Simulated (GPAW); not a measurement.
**MnGe: which magnetic order is lowest**

Does MnGe prefer parallel or opposed moments, or none?

Program: GPAW 26.7.0. Level of theory: PBE; plane waves with GPAW's PAW setups, scalar-relativistic. Results are calculated unless marked as measured.

Experimental background.

For MnGe, B20 cubic (same polycrystalline sample, earlier work, 10 K), “Magnetic ground state and spin fluctuations in MnGe chiral magnet as studied by Muon Spin Rotation” (2016, arxiv:1602.01756) quotes earlier work: moment (ordered moment per Mn in the helical state) 1.83 μB [Ordered moment of the long-period helix at 10 K, from earlier neutron data; the …].

This is a report of a sequence of runs, with most program output left out.

**1. The starting structure**

Symmetry: P2_13, No. 198, cubic system. The conventional cell has a = 4.725 Å, b = 4.725 Å, c = 4.725 Å, α = 90.00°, β = 90.00°, γ = 90.00°. Mn has 7 Ge at 2.41 to 2.65 Å nearest. Nearest to Ge lie 7 Mn at 2.41 to 2.65 Å. Farther neighbours are not listed.

Coordinates:

```
Mn Ge
1.0
     4.72500    0.00000    0.00000
     0.00000    4.72500    0.00000
     0.00000    0.00000    4.72500
Mn Ge
4 4
Direct
  0.63711 0.13711 0.36289
  0.13711 0.36289 0.63711
  0.36289 0.63711 0.13711
  0.86289 0.86289 0.86289
  0.34236 0.84236 0.65764
  0.84236 0.65764 0.34236
  0.65764 0.34236 0.84236
  0.15764 0.15764 0.15764
```

The cell comes from a database of computed structures and need not be the stable phase.

**2. Start 1: ferro ++++**

Parallel moments need no larger cell; this start tests for a ferromagnetic state only.

order1.py

```python
import json
import numpy as np
from ase import Atoms
from ase.parallel import paropen, parprint
from gpaw import GPAW

atoms = Atoms(['Mn', 'Mn', 'Mn', 'Mn', 'Ge', 'Ge', 'Ge', 'Ge'],
    cell=[[4.72500306, 0.0, 0.0],
         [0.0, 4.72500306, 0.0],
         [0.0, 0.0, 4.72500306]],
    scaled_positions=[[0.63711182, 0.13711182, 0.36288818],
         [0.13711182, 0.36288818, 0.63711182],
         [0.36288818, 0.63711182, 0.13711182],
         [0.86288818, 0.86288818, 0.86288818],
         [0.34236337, 0.84236337, 0.65763663],
         [0.84236337, 0.65763663, 0.34236337],
         [0.65763663, 0.34236337, 0.84236337],
         [0.15763663, 0.15763663, 0.15763663]],
    pbc=True,
    magmoms=[3.5, 3.5, 3.5, 3.5, 0.0, 0.0, 0.0, 0.0])
atoms.calc = GPAW(mode={'name': 'pw', 'ecut': 550},
    xc='PBE',
    kpts={'size': (8, 8, 8), 'gamma': True},
    occupations={'name': 'fermi-dirac', 'width': 0.05},
    convergence={'density': 1e-05, 'energy': 1e-05},
    maxiter=200,
    symmetry={'tolerance': 1e-4},
    txt='order1.txt')
e = atoms.get_potential_energy(force_consistent=True)
res = {'free_energy': e, 'energy_sigma0': atoms.get_potential_energy(), 'fermi_energy': atoms.calc.get_fermi_level()}
res['moments'] = atoms.get_magnetic_moments().tolist()
res['total'] = atoms.get_magnetic_moment()
parprint('site moments (muB):', np.round(res['moments'], 3))
parprint(f"total moment: {res['total']:.3f} muB")
parprint(f'free energy: {e:.6f} eV')
atoms.calc.write('order1.gpw')
with paropen('results.json', 'w') as f:
    json.dump(res, f)
```

Run with:

```bash
$ OMP_NUM_THREADS=1 mpirun -n 4 gpaw python order1.py > order1.log
```

Elapsed: 3 min, on 4 MPI ranks of Intel Xeon Platinum 8375C at 2.90GHz (Ice Lake), shared host; peak memory 1.4 GiB.

Spin moment in the augmentation sphere by atom:

| atom | spin moment in the augmentation sphere (μB) |
| --- | --- |
| Mn1 | 2.05 |
| Mn2 | 2.05 |
| Mn3 | 2.05 |
| Mn4 | 2.05 |
| Ge5 | -0.08 |
| Ge6 | -0.08 |
| Ge7 | -0.08 |
| Ge8 | -0.08 |

Numbers from this step:

* magnetization: 7.742 μB
* final state: ferromagnetic

After 15 cycles the largest moment stands at 2.05 μB.

**3. Start 2: antiferro ++--**

Reversing part of the moments tests the sign of the couplings between them.

order2.py is the script of step 2 with these lines changed:

```diff
@@ -19,3 +19,3 @@
     pbc=True,
-    magmoms=[3.5, 3.5, 3.5, 3.5, 0.0, 0.0, 0.0, 0.0])
+    magmoms=[3.5, 3.5, -3.5, -3.5, 0.0, 0.0, 0.0, 0.0])
 atoms.calc = GPAW(mode={'name': 'pw', 'ecut': 550},
@@ -27,3 +27,3 @@
     symmetry={'tolerance': 1e-4},
-    txt='order1.txt')
+    txt='order2.txt')
 e = atoms.get_potential_energy(force_consistent=True)
@@ -35,3 +35,3 @@
 parprint(f'free energy: {e:.6f} eV')
-atoms.calc.write('order1.gpw')
+atoms.calc.write('order2.gpw')
 with paropen('results.json', 'w') as f:
```

Run with:

```bash
$ OMP_NUM_THREADS=1 mpirun -n 4 gpaw python order2.py > order2.log
```

Wall time 11 min (4 MPI ranks); peak memory 2.4 GiB.

Spin moment in the augmentation sphere by atom:

| atom | spin moment in the augmentation sphere (μB) |
| --- | --- |
| Mn1 | 1.64 |
| Mn2 | 1.65 |
| Mn3 | -1.64 |
| Mn4 | -1.65 |
| Ge5 | 0.00 |
| Ge6 | 0.00 |
| Ge7 | 0.00 |
| Ge8 | 0.00 |

Read from the output:

```
magnetization : 0 μB
final state   : antiferromagnetic
```

It lies 92.2 meV a seeded atom over the first start, and its largest moment is 1.65 μB against 2.05 μB.

**4. Order 3, typed as ferri +++-**

order3.py is the script of step 3 with these lines changed:

```diff
@@ -19,3 +19,3 @@
     pbc=True,
-    magmoms=[3.5, 3.5, -3.5, -3.5, 0.0, 0.0, 0.0, 0.0])
+    magmoms=[3.5, 3.5, 3.5, -3.5, 0.0, 0.0, 0.0, 0.0])
 atoms.calc = GPAW(mode={'name': 'pw', 'ecut': 550},
@@ -27,3 +27,3 @@
     symmetry={'tolerance': 1e-4},
-    txt='order2.txt')
+    txt='order3.txt')
 e = atoms.get_potential_energy(force_consistent=True)
@@ -35,3 +35,3 @@
 parprint(f'free energy: {e:.6f} eV')
-atoms.calc.write('order2.gpw')
+atoms.calc.write('order3.gpw')
 with paropen('results.json', 'w') as f:
```

Run with:

```bash
$ OMP_NUM_THREADS=1 mpirun -n 4 gpaw python order3.py > order3.log
```

Wall time 5.7 min (4 MPI ranks); peak memory 1.4 GiB.

Spin moment in the augmentation sphere by atom:

| atom | spin moment in the augmentation sphere (μB) |
| --- | --- |
| Mn1 | 2.05 |
| Mn2 | 2.05 |
| Mn3 | 2.05 |
| Mn4 | 2.05 |
| Ge5 | -0.08 |
| Ge6 | -0.08 |
| Ge7 | -0.08 |
| Ge8 | -0.08 |

This step gave:

```yaml
magnetization: 7.742 μB
final_state: ferromagnetic
```

On 1 Mn atom the moment turned against its typed sign.

It lies level with the first start, and its largest moment is 2.05 μB against 2.05 μB.

**5. Run 4 (no spin polarisation)**

This run holds no moments, which gives a state to set the others against.

nospin.py is the script of step 4 with these lines changed:

```diff
@@ -18,4 +18,3 @@
          [0.15763663, 0.15763663, 0.15763663]],
-    pbc=True,
-    magmoms=[3.5, 3.5, 3.5, -3.5, 0.0, 0.0, 0.0, 0.0])
+    pbc=True)
 atoms.calc = GPAW(mode={'name': 'pw', 'ecut': 550},
@@ -27,11 +26,7 @@
     symmetry={'tolerance': 1e-4},
-    txt='order3.txt')
+    txt='nospin.txt')
 e = atoms.get_potential_energy(force_consistent=True)
 res = {'free_energy': e, 'energy_sigma0': atoms.get_potential_energy(), 'fermi_energy': atoms.calc.get_fermi_level()}
-res['moments'] = atoms.get_magnetic_moments().tolist()
-res['total'] = atoms.get_magnetic_moment()
-parprint('site moments (muB):', np.round(res['moments'], 3))
-parprint(f"total moment: {res['total']:.3f} muB")
 parprint(f'free energy: {e:.6f} eV')
-atoms.calc.write('order3.gpw')
+atoms.calc.write('nospin.gpw')
 with paropen('results.json', 'w') as f:
```

Run with:

```bash
$ OMP_NUM_THREADS=1 mpirun -n 4 gpaw python nospin.py > nospin.log
```

Elapsed: 70 s, on 4 MPI ranks; peak memory 1.1 GiB; 4.6 min of CPU time.

Read from the output:

| Property | Result |
| --- | --- |
| final state | non-magnetic (no spin polarisation) |

It lies 156 meV a seeded atom over the first start.

**6. Ranking**

These are free energies at a smearing of 0.05 eV, so its entropy term is in the differences. They are divided by the number of seeded atoms, so that cells of unlike size compare.

Orders:

| start | final state | typed order kept | energy over the lowest (meV a seeded atom) | largest site moment (μB) | net moment (μB a primitive cell) | mesh matched | CPU time (s) |
| --- | --- | --- | --- | --- | --- | --- | --- |
| ferro ++++ | ferromagnetic | yes | 0 | 2.046 | 7.742 | yes | 729.2 |
| antiferro ++-- | antiferromagnetic | yes | 92.18 | 1.648 | 0.002161 | yes | 2583 |
| ferri +++- | ferromagnetic | no | 0 | 2.046 | 7.742 | yes | 1372 |
| no spin polarisation | non-magnetic | - | 156.2 | 0 | 0 | yes | 277.5 |

**7. Results**

| Item | Value |
| --- | --- |
| lowest state found | ferromagnetic (typed ferro ++++) |
| largest site moment | 2.05 μB |
| next state | antiferromagnetic, 92.2 meV a seeded atom higher |
| energy gained by spin polarisation | 156 meV a seeded atom |

**Reading.** The lowest state found is ferromagnetic, reached from the start ferro ++++, with moments up to 2.05 μB. The next state costs 92 meV a seeded atom. 1 start left the typed pattern (a sign turned or a seeded moment died), so such an energy belongs to the state reached, not the one typed. Only 4 starts are shown; other collinear patterns, canted and longer-period orders are not. Computed site moments are spin alone, inside the augmentation sphere; measured ones also hold the orbital part and what lies outside the sphere, and fluctuations can lower them.

Calculation against experiment:

| quantity | measured | PBE |
| --- | --- | --- |
| moment (Mn) (μB) | 1.83 | 2.05 (+11.8 %) |

Measured values from arxiv:1602.01756 (2016).

Verdict: The moment is off by +11.8 %. No cell relaxation is part of this session.

[Logs and program files are shortened in this print: banners, set-up blocks, solver, clock and traceback lines can be left out without a mark of their own.]

[Logs are printed without paths, hosts, clocks, repeated set-up lines and the standing remarks that a program may print on its own settings, such as how far it seeks lower states.]

[Hosts, paths, dates, database ids (printed as entryN), source tags and the programs' standing remarks are cut or masked in the printed files.]

[Where a cell is said to come from a database of computed structures, the database is the Materials Project.]
